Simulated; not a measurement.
# DyRuAsO: valence-band photoemission, part 2 of 4

Wanted: projected DOS of DyRuAsO, weighted into photoemission and X-ray emission spectra, at several levels of theory.

DFT, PBE, plane-wave PAW, default files, scalar-relativistic (the session's first sound run).

So far: The structure; Self-consistent run, DOS and bands.

In doubt: a part-filled 4f shell, where there is one, can sit in one of many states, so energies may not be the lowest and differences between runs may mislead; derivatives with an open 4f shell can jump between states, which bears on forces and vibrations.

## 2. Self-consistent run, DOS and bands (continued)

Maxima picked by a test of local sharpness, so broad peaks and shoulders can be missing; peaks within 0.45 eV of a curve's cut are left out. Valence peaks, by row:

| photon energy (eV) | binding energy (eV) | height (% of the maximum within 13 eV) | main shell | its share (%) |
| --- | --- | --- | --- | --- |
| 21.2 | 4.6 | 89.41 | O 2p | 47.15 |
| 21.2 | 3.35 | 98.34 | Ru 4d | 48.04 |
| 21.2 | 2.7 | 90.32 | Ru 4d | 48.22 |
| 21.2 | 0.9 | 100 | Ru 4d | 90.96 |
| 21.2 | 0.3 | 63.96 | Ru 4d | 74.5 |
| 60 | 22.55 | 9.866 | Dy 5p | 88.83 |
| 60 | 21.25 | 8.484 | Dy 5p | 90.14 |
| 60 | 17.3 | 6.229 | O 2s | 87.88 |
| 60 | 11.2 | 4.394 | Ru 4d | 44.67 |
| 60 | 3.65 | 87.06 | Dy 4f | 61.41 |
| 60 | 2.75 | 83.8 | Dy 4f | 53.95 |
| 60 | 0.9 | 36.89 | Ru 4d | 85.37 |
| 60 | 0.3 | 100 | Dy 4f | 80.91 |
| 1487 | 22.55 | 11.47 | Dy 5p | 96.69 |
| 1487 | 21.25 | 9.911 | Dy 5p | 97.69 |
| 1487 | 11.2 | 5.08 | As 4s | 72.28 |
| 1487 | 3.75 | 70.17 | Dy 4f | 88.7 |
| 1487 | 2.75 | 60.01 | Dy 4f | 85.54 |
| 1487 | 0.9 | 18.07 | Ru 4d | 75.66 |
| 1487 | 0.3 | 100 | Dy 4f | 91.86 |
| 8048 | 22.55 | 232.7 | Dy 5p | 99.11 |
| 8048 | 21.25 | 202.5 | Dy 5p | 99.38 |
| 8048 | 17.35 | 21.96 | O 2s | 55.01 |
| 8048 | 11.2 | 76.86 | As 4s | 90.35 |
| 8048 | 3.7 | 80.87 | Dy 4f | 63.14 |
| 8048 | 2.75 | 71.57 | Dy 4f | 59.14 |
| 8048 | 0.9 | 42.3 | Ru 4d | 68.65 |
| 8048 | 0.3 | 100 | Dy 4f | 75.74 |

Shapes are the site's partial DOS without matrix elements, which overweights lines from ligand s bands. Table of intensity by emission energy less the core level's binding energy, zero at the Fermi level; read off at these points; 7 of 10 lines; values in % of the unpolarised maximum:

| emission energy less the core level's binding energy (eV) | Ru L-beta2 | As K-beta valence | As K-beta valence, E along x | As K-beta valence, E along y | As K-beta valence, E along z | As L3-N1 | O K |
| --- | --- | --- | --- | --- | --- | --- | --- |
| -25.0 | 0.491 | 0.746 | 0.749 | 0.759 | 0.727 | 0.406 | 0.205 |
| -24.0 | 0.550 | 0.957 | 0.963 | 0.980 | 0.926 | 0.497 | 0.499 |
| -23.0 | 0.619 | 1.19 | 1.21 | 1.22 | 1.13 | 0.615 | 1.26 |
| -22.0 | 0.691 | 1.30 | 1.34 | 1.34 | 1.22 | 0.728 | 1.47 |
| -21.0 | 0.763 | 1.27 | 1.32 | 1.31 | 1.17 | 0.832 | 1.35 |
| -20.0 | 0.846 | 1.20 | 1.23 | 1.23 | 1.14 | 0.974 | 0.486 |
| -19.0 | 0.954 | 1.22 | 1.23 | 1.23 | 1.19 | 1.21 | 0.240 |
| -18.0 | 1.10 | 1.33 | 1.33 | 1.33 | 1.32 | 1.59 | 0.203 |
| -17.0 | 1.29 | 1.50 | 1.49 | 1.50 | 1.50 | 2.18 | 0.208 |
| -16.0 | 1.55 | 1.71 | 1.71 | 1.71 | 1.72 | 3.18 | 0.176 |
| -15.0 | 1.93 | 2.02 | 2.00 | 2.00 | 2.05 | 5.11 | 0.181 |
| -14.0 | 2.54 | 2.47 | 2.42 | 2.41 | 2.56 | 9.56 | 0.207 |
| -13.0 | 3.67 | 3.15 | 3.03 | 3.02 | 3.40 | 23.2 | 0.253 |
| -12.0 | 5.78 | 4.15 | 3.92 | 3.90 | 4.62 | 68.1 | 0.360 |
| -11.0 | 7.34 | 5.27 | 5.07 | 5.05 | 5.68 | 94.3 | 0.493 |
| -10.0 | 6.78 | 6.73 | 6.73 | 6.71 | 6.75 | 36.0 | 0.559 |
| -9.0 | 7.20 | 9.48 | 9.68 | 9.66 | 9.09 | 13.1 | 0.809 |
| -8.0 | 9.68 | 15.0 | 15.4 | 15.4 | 14.1 | 6.63 | 1.35 |
| -7.0 | 15.6 | 27.2 | 28.1 | 28.1 | 25.3 | 4.32 | 2.99 |
| -6.0 | 29.2 | 53.8 | 55.8 | 55.9 | 49.7 | 4.13 | 16.2 |
| -5.0 | 50.5 | 86.4 | 90.5 | 89.6 | 79.1 | 5.03 | 75.3 |
| -4.0 | 72.2 | 99.7 | 108 | 106 | 85.8 | 5.35 | 87.5 |
| -3.9 | 74.3 | 99.9 | 108 | 106 | 85.5 | 5.47 | 84.9 |
| -3.8 | 76.3 | 99.9 | 108 | 106 | 85.1 | 5.60 | 83.3 |
| -3.0 | 88.1 | 91.4 | 97.1 | 97.1 | 80.0 | 6.13 | 85.5 |
| -2.0 | 94.5 | 66.2 | 62.1 | 63.0 | 73.3 | 6.47 | 34.6 |
| -1.2 | 100.0 | 50.4 | 40.9 | 41.4 | 68.6 | 7.46 | 9.79 |
| -1.0 | 99.0 | 47.2 | 37.3 | 37.6 | 66.4 | 7.52 | 8.44 |
| 0.0 | 67.2 | 30.3 | 22.9 | 22.9 | 44.4 | 4.52 | 3.81 |
| 1.0 | 30.9 | 16.2 | 13.0 | 13.0 | 22.2 | 1.51 | 0.941 |

Recipe: projected DOS times atomic cross section and asymmetry factor (linear light, 54.7° from the polarisation), occupied states only, Fermi edge at 300 K, a Lorentzian width of 0.05 eV growing by 0.05 eV per eV of binding energy, and a resolution of 0.1 eV. Curves are cut 10 eV under the photon energy, above any shell that the free atom's threshold puts out of reach, or at the lower edge of the window: 11.2 eV at 21.2 eV, 25.1 eV at 60 eV, 25.1 eV at 1486.7 eV and 25.1 eV at 8047.8 eV. A star in tables and legends marks shells that hold the states left over by the projection (0.5 % of the filled ones), a stand-in for orbitals that the files don't project on. Matrix elements of the solid and inelastic losses aren't modelled, nor non-dipole terms, which matter above 3 keV.

Share of each shell in the spectrum's area (%), by photon energy:

| shell | 21.2 eV | 60 eV | 1486.7 eV | 8047.8 eV |
| --- | --- | --- | --- | --- |
| Dy 5p | 0.0 | 9.2 | 17.5 | 67.1 |
| Dy 5d | 7.1 | 1.5 | 1.7 | 1.9 |
| Dy 4f | 2.7 | 32.3 | 55.0 | 8.3 |
| Ru 4d | 55.8 | 25.7 | 16.7 | 6.5 |
| As 4s | 0.0 | 0.8 | 2.4 | 8.4 |
| As 4p | 8.4 | 0.7 | 3.0 | 3.6 |
| O 2s | 0.0 | 3.9 | 2.6 | 2.4 |
| O 2p | 25.9 | 25.7 | 0.5 | 0.1 |

Cross sections used, in Mb an electron:

| shell | 21.2 eV | 60 eV | 1486.7 eV | 8047.8 eV |
| --- | --- | --- | --- | --- |
| Dy 5p | - | 0.29 | 0.0019 | 6.1e-5 |
| Dy 5d | 2.4 | 0.14 | 5.2e-4 | 5.1e-6 |
| Dy 4f | 0.14 | 0.58 | 0.0034 | 4.4e-6 |
| Ru 4d | 3.8 | 0.57 | 0.0013 | 4.3e-6 |
| As 4s | 0.0061 | 0.085 | 9.1e-4 | 2.7e-5 |
| As 4p | 1.3 | 0.033 | 5.2e-4 | 5.3e-6 |
| O 2s | - | 0.41 | 9.4e-4 | 7.3e-6 |
| O 2p | 2.7 | 0.89 | 6.3e-5 | 9.4e-8 |

At the Fermi level the DOS is 6.00 states/eV a cell, and on the broadened curves Dy 4f holds 61 % of the total there.

## 3. With spin–orbit coupling

This step: DFT, PBE, plane-wave PAW, default files, with spin-orbit coupling.

Spin–orbit coupling splits and shifts levels of heavy atoms, so the bands are solved again with spinors.

input.yaml

```yaml
crystal:
  lattice:
    - [4.00791, 0.0, 0.0]
    - [0.0, 4.02033, 0.0]
    - [0.0, 0.0, 8.00483]
  atoms:
    - { symbol: Dy, position: [0.0, 0.0, 0.86817], spin: 5.0, spin_axis: [0, 0, 1] }
    - { symbol: Dy, position: [0.5, 0.5, 0.13183], spin: 5.0, spin_axis: [0, 0, 1] }
    - { symbol: Ru, position: [0.0, 0.5, 0.4993], spin: 1.0, spin_axis: [0, 0, 1] }
    - { symbol: Ru, position: [0.5, 0.0, 0.5007], spin: 1.0, spin_axis: [0, 0, 1] }
    - { symbol: As, position: [0.0, 0.0, 0.3318] }
    - { symbol: As, position: [0.5, 0.5, 0.6682] }
    - { symbol: O, position: [0.0, 0.5, 0.009] }
    - { symbol: O, position: [0.5, 0.0, 0.991] }
magnetization:
  noncollinear: true
  spin_orbit: true
kpoints:
  mp_grid: { grid: [6, 6, 4] }
  band_path:
    path:
      - [0.0, 0.0, 0.0]
      - [0.5, 0.0, 0.0]
      - [0.5, 0.5, 0.0]
      - [0.0, 0.5, 0.0]
      - [0.0, 0.0, 0.0]
      - [0.0, 0.0, 0.5]
      - [0.5, 0.0, 0.5]
      - [0.5, 0.5, 0.5]
      - [0.0, 0.5, 0.5]
      - [0.0, 0.0, 0.5]
    npoints: 10
scf:
  occupations: { method: fermi_dirac, width: 0.02 }
  n_extra_bands: 40
hamiltonian:
  xc: pbe
  pseudopotentials: { kind: paw_fr }
output:
  forces: true
  stress: true
  dos:
    projected: true
    de: 0.05
    e_range: [-30, 12]
    nscf_kmesh: { grid: [10, 10, 6] }
    method: { smearing: { sigma: 0.08, scheme: gaussian } }
  fatbands: true
```

Launch:

```
$ dft run input.yaml --threads 4 --pin off --max-ram 8192MiB --backend cpu --events-out ev --progress --plain --runs-dir out
```

Numbers of over 12 decimals in the logs are rounded to 6 here.

Output:

```text
Warning: output.stress: scf.convergence.dr2_threshold = 1e-7 eV (the SCF's general default) is looser than the 8e-10 eV advised for a printed stress (1e-10 eV for each atom of the cell: 8). What an SCF threshold leaves in a stress goes as its square root, and in the free energy as the threshold itself, and one threshold admits the most on a small cell: [figures from the program's tests cut] Set scf.convergence.dr2_threshold to 8e-10 eV or tighter. The threshold is an SCF's pass mark: one that does not reach it within its budget of iterations ends unconverged, or closes short of it on a stop that the run arms, and scf.convergence.dr2_threshold's page says what that costs each kind of run
[...]
Crystal: 8 atoms, lattice volume = 128.983 Å³
Basis set: ecut = 420 eV, 2483 PW (Γ), exchange–correlation on 54×54×108 points (8 copies of the dense FFT grid, shifted against one another)
Bands: 154, of which v1, the nominal top of the filled ones, is band 114 counted from 1 (113 counted from 0)
Symmetry: 4 space group operations + 4 with time reversal
[...]
k-points: 48 of 144 (time reversal used)
Projection manifold: j_resolved (fully-relativistic pseudo-atomic orbitals)
[...]
Starting moments: Σ|m| = 12 μB on 4 of 8 sites
[...]
SCF iter   1: F=—  HF=-43880.831066 eV  |F-HF|=—  |Δ(HF+E_count)|=         —  Δρ=1.94e-1  dr2=4.32e1  dr2_m=1.11e1  ethr=3.10e-3  |M|=9.43e0 ∫|m|=9.81e0 μB  |m|>n=0.0e0 m-floor=0.0e0 τ_xc=0.0e0 mc-row=0.0e0  β_m=0.30  ⟨swp⟩=5.6  Hψ=32201  notcnv=0  defer=402
[...]
spin=Noncollinear: Kerker preconditioning applied to the charge; magnetization (m_x, m_y, m_z) channels mix plain (no charge-response kernel on spin).
SCF iter   2: F=—  HF=-43853.218563 eV  |F-HF|=—  |Δ(HF+E_count)|=    2.76e1  Δρ=1.51e-1  dr2=8.12e0  dr2_m=6.79e0  ethr=3.10e-3  |M|=9.68e0 ∫|m|=9.87e0 μB  |m|>n=0.0e0 m-floor=0.0e0 τ_xc=3.9e-3 mc-row=0.0e0  β_m=0.54  ⟨swp⟩=4.2  Hψ=15008  notcnv=0  defer=1434
[...]
SCF iter  24: F=-43851.938649 eV  HF=-43851.938649 eV  |F-HF|=6.03e-8  |Δ(HF+E_count)|=   1.43e-8  Δρ=4.81e-6  dr2=5.80e-8  dr2_m=4.37e-9  ethr=8.77e-11  |M|=9.55e0 ∫|m|=9.60e0 μB  |m|>n=0.0e0 m-floor=0.0e0 τ_xc=9.6e-3 mc-row=0.0e0  ⟨swp⟩=11.1  Hψ=40565  notcnv=0
SCF 1 converged in 24 iterations: F = -43851.938649 eV  dr2 = 5.80e-8
[...]
NSCF: frozen V_eff on 91 k-points
[...]
SCF converged after 24 iterations
Magnetization: |M| = 9.5465 μB,  M = (-0.0000, -0.0000, +9.5465) μB
Absolute magnetization: 9.6212 μB (∫|m|, with the PAW one-centre terms)
  site 0: m = (-0.0000, +0.0000, +4.6136) μB, |m| = 4.6136 μB  (R = 0.92 Å)
  site 1: m = (+0.0000, -0.0000, +4.6136) μB, |m| = 4.6136 μB  (R = 0.92 Å)
  site 2: m = (-0.0000, -0.0000, +0.0296) μB, |m| = 0.0296 μB  (R = 1.00 Å)
  site 3: m = (+0.0000, +0.0000, +0.0296) μB, |m| = 0.0296 μB  (R = 1.00 Å)
  site 4: m = (+0.0000, -0.0000, +0.0022) μB, |m| = 0.0022 μB  (R = 1.00 Å)
  site 5: m = (-0.0000, -0.0000, +0.0022) μB, |m| = 0.0022 μB  (R = 1.00 Å)
  site 6: m = (-0.0000, +0.0000, +0.0368) μB, |m| = 0.0368 μB  (R = 0.92 Å)
  site 7: m = (-0.0000, +0.0000, +0.0368) μB, |m| = 0.0368 μB  (R = 0.92 Å)
Free energy (F): -43851.938649 eV
[...]
Internal energy: -43851.928780 eV  (E = F + TS)
E sigma→0 (E₀):  -43851.933714 eV
Entropy (-TS):   -0.009869 eV (-1.234 meV/atom)
Fermi energy:    15.409988 eV
[...]
--- Forces (eV/Å), atoms counted from 1 ---
  atom   1  Dy     0.00000000     0.00000000     0.02040718
  atom   2  Dy     0.00000000     0.00000000    -0.02040718
  atom   3  Ru     0.00000000     0.00000000     0.08697170
  atom   4  Ru     0.00000000     0.00000000    -0.08697170
  atom   5  As     0.00000000     0.00000000    -0.15240286
  atom   6  As     0.00000000     0.00000000     0.15240286
  atom   7  O      0.00000000     0.00000000    -0.49125667
  atom   8  O      0.00000000     0.00000000     0.49125667
  max |Σ_I F_I| component: 4.88e-19 eV/Å
--- Stress (GPa, compression-positive) ---
        5.329544       0.000000       0.000000
       -0.000000       3.781908       0.000000
        0.000000       0.000000       3.745642
  P = ⅓ Tr σ = 4.2857 GPa (42.857 kbar)
--- Band table (eV; the first three rows and the last of 48) ---
  k-point 0: bands = [... 110 lower, 15.5317, 15.6451, 15.6738, 15.6839, 15.6864, 15.7159, 15.8513, 16.0124, ... 36 higher]
  k-point 1: bands = [... 110 lower, 15.5356, 15.6540, 15.6705, 15.7096, 15.7119, 15.7481, 15.8687, 16.0010, ... 36 higher]
  k-point 2: bands = [... 110 lower, 15.6352, 15.6364, 15.6612, 15.7020, 15.7388, 15.8367, 15.8882, 15.9896, ... 36 higher]
  k-point 47: bands = [... 110 lower, 14.9915, 14.9915, 15.0463, 15.0463, 15.0480, 15.0480, 15.1259, 15.1259, ... 36 higher]
```

The job ended after 13 min (4 threads of AMD EPYC 7R32 (Zen 2), shared host; peak memory 3.5 GiB).

This step gave:

```
free energy             : -43851.9386 eV
energy at zero smearing : -43851.9337 eV
smearing term TS        : 0.009869 eV
Fermi energy            : 15.41 eV
magnetization           : 9.547 μB
absolute magnetization  : 9.621 μB
symmetry operations     : 4
pressure                : 4.286 GPa
DOS at the Fermi level  : 5.925 states/eV/cell
```

The electronic bands at the labelled points (eV, zero at the Fermi level; # counts the bands kept):

| point | #55 | #56 | #57 | #58 | #59 | #60 | #61 | #62 |
| --- | --- | --- | --- | --- | --- | --- | --- | --- |
| Γ | 0.14 | 0.25 | 0.28 | 0.29 | 0.30 | 0.33 | 0.46 | 0.62 |
| halfway | -0.37 | -0.26 | -0.21 | -0.18 | 0.06 | 0.15 | 0.29 | 0.32 |
| X | -0.37 | -0.37 | -0.30 | -0.30 | 0.18 | 0.18 | 0.31 | 0.31 |
| halfway | -0.39 | -0.39 | -0.29 | -0.29 | 0.15 | 0.15 | 0.33 | 0.33 |
| S | -0.39 | -0.39 | -0.34 | -0.34 | -0.34 | -0.34 | -0.28 | -0.28 |
| halfway | -0.38 | -0.38 | -0.30 | -0.30 | 0.15 | 0.15 | 0.32 | 0.32 |
| Y | -0.35 | -0.35 | -0.31 | -0.31 | 0.15 | 0.15 | 0.27 | 0.27 |
| halfway | -0.35 | -0.28 | -0.20 | -0.18 | 0.04 | 0.13 | 0.28 | 0.30 |
| Γ | 0.14 | 0.25 | 0.28 | 0.29 | 0.30 | 0.33 | 0.46 | 0.62 |
| halfway | 0.14 | 0.26 | 0.28 | 0.32 | 0.32 | 0.36 | 0.48 | 0.61 |
| Z | 0.24 | 0.25 | 0.27 | 0.31 | 0.35 | 0.45 | 0.50 | 0.60 |
| halfway | -0.35 | -0.33 | -0.18 | -0.14 | 0.02 | 0.15 | 0.28 | 0.32 |
| U | -0.39 | -0.39 | -0.30 | -0.30 | 0.14 | 0.14 | 0.32 | 0.32 |
| halfway | -0.40 | -0.40 | -0.29 | -0.29 | 0.15 | 0.15 | 0.32 | 0.32 |
| R | -0.40 | -0.40 | -0.34 | -0.34 | -0.34 | -0.34 | -0.27 | -0.27 |
| halfway | -0.39 | -0.39 | -0.30 | -0.30 | 0.13 | 0.13 | 0.30 | 0.30 |
| T | -0.38 | -0.38 | -0.31 | -0.31 | 0.11 | 0.11 | 0.28 | 0.28 |
| halfway | -0.34 | -0.31 | -0.20 | -0.14 | 0.04 | 0.14 | 0.26 | 0.30 |
| Z | 0.24 | 0.25 | 0.27 | 0.31 | 0.35 | 0.45 | 0.50 | 0.60 |

Of the projections kept (Dy s, Dy d, Dy f, Ru s, Ru d, As s, As p, O s, O p, not projected), the largest for each band there; the rest of the weight can lie on other orbitals:

| point | #55 | #56 | #57 | #58 | #59 | #60 | #61 | #62 |
| --- | --- | --- | --- | --- | --- | --- | --- | --- |
| Γ | Dy f 0.89 | Ru d 0.87 | Ru d 0.81 | Ru d 0.59 | Ru d 0.65 | Dy f 0.96 | Ru d 0.76 | Ru d 0.45 |
| X | Dy f 0.91 | Dy f 0.91 | Dy f 0.97 | Dy f 0.97 | Dy f 0.89 | Dy f 0.89 | Dy f 0.97 | Dy f 0.97 |
| S | Dy f 0.93 | Dy f 0.93 | Ru d 0.91 | Ru d 0.91 | Ru d 0.97 | Ru d 0.97 | Dy f 0.90 | Dy f 0.90 |
| Y | Dy f 0.92 | Dy f 0.92 | Dy f 0.97 | Dy f 0.97 | Dy f 0.91 | Dy f 0.91 | Dy f 0.97 | Dy f 0.97 |
| Γ | Dy f 0.89 | Ru d 0.87 | Ru d 0.81 | Ru d 0.59 | Ru d 0.65 | Dy f 0.96 | Ru d 0.76 | Ru d 0.45 |
| Z | Dy f 0.99 | Ru d 0.71 | Ru d 0.90 | Dy f 0.66 | Ru d 0.61 | Ru d 0.55 | Ru d 0.70 | Ru d 0.53 |

Side by side:

| quantity | this run | base run | difference |
| --- | --- | --- | --- |
| DOS at the Fermi level (states/eV/cell) | 5.9247 | 6.0044 | -0.0797 |

Of the bands kept, 9 cross the Fermi level on this path (spinor bands, one electron each).

(Part 2 of 4 ends here.)

[Logs are printed without paths, hosts, clocks, repeated set-up lines and the standing remarks that a program may print on its own settings, such as how far it seeks lower states.]

[Hosts, paths, dates, database ids (printed as entryN), source tags and the programs' standing remarks are cut or masked in the printed files.]

[Maps of the electrostatic potential energy from the program leave out the sawtooth potential of an applied field or a dipole correction, so their vacuum need not be flat; work functions include it.]

[Peak lists hold at most the 14 tallest peaks of each spectrum; further lines can be left out.]
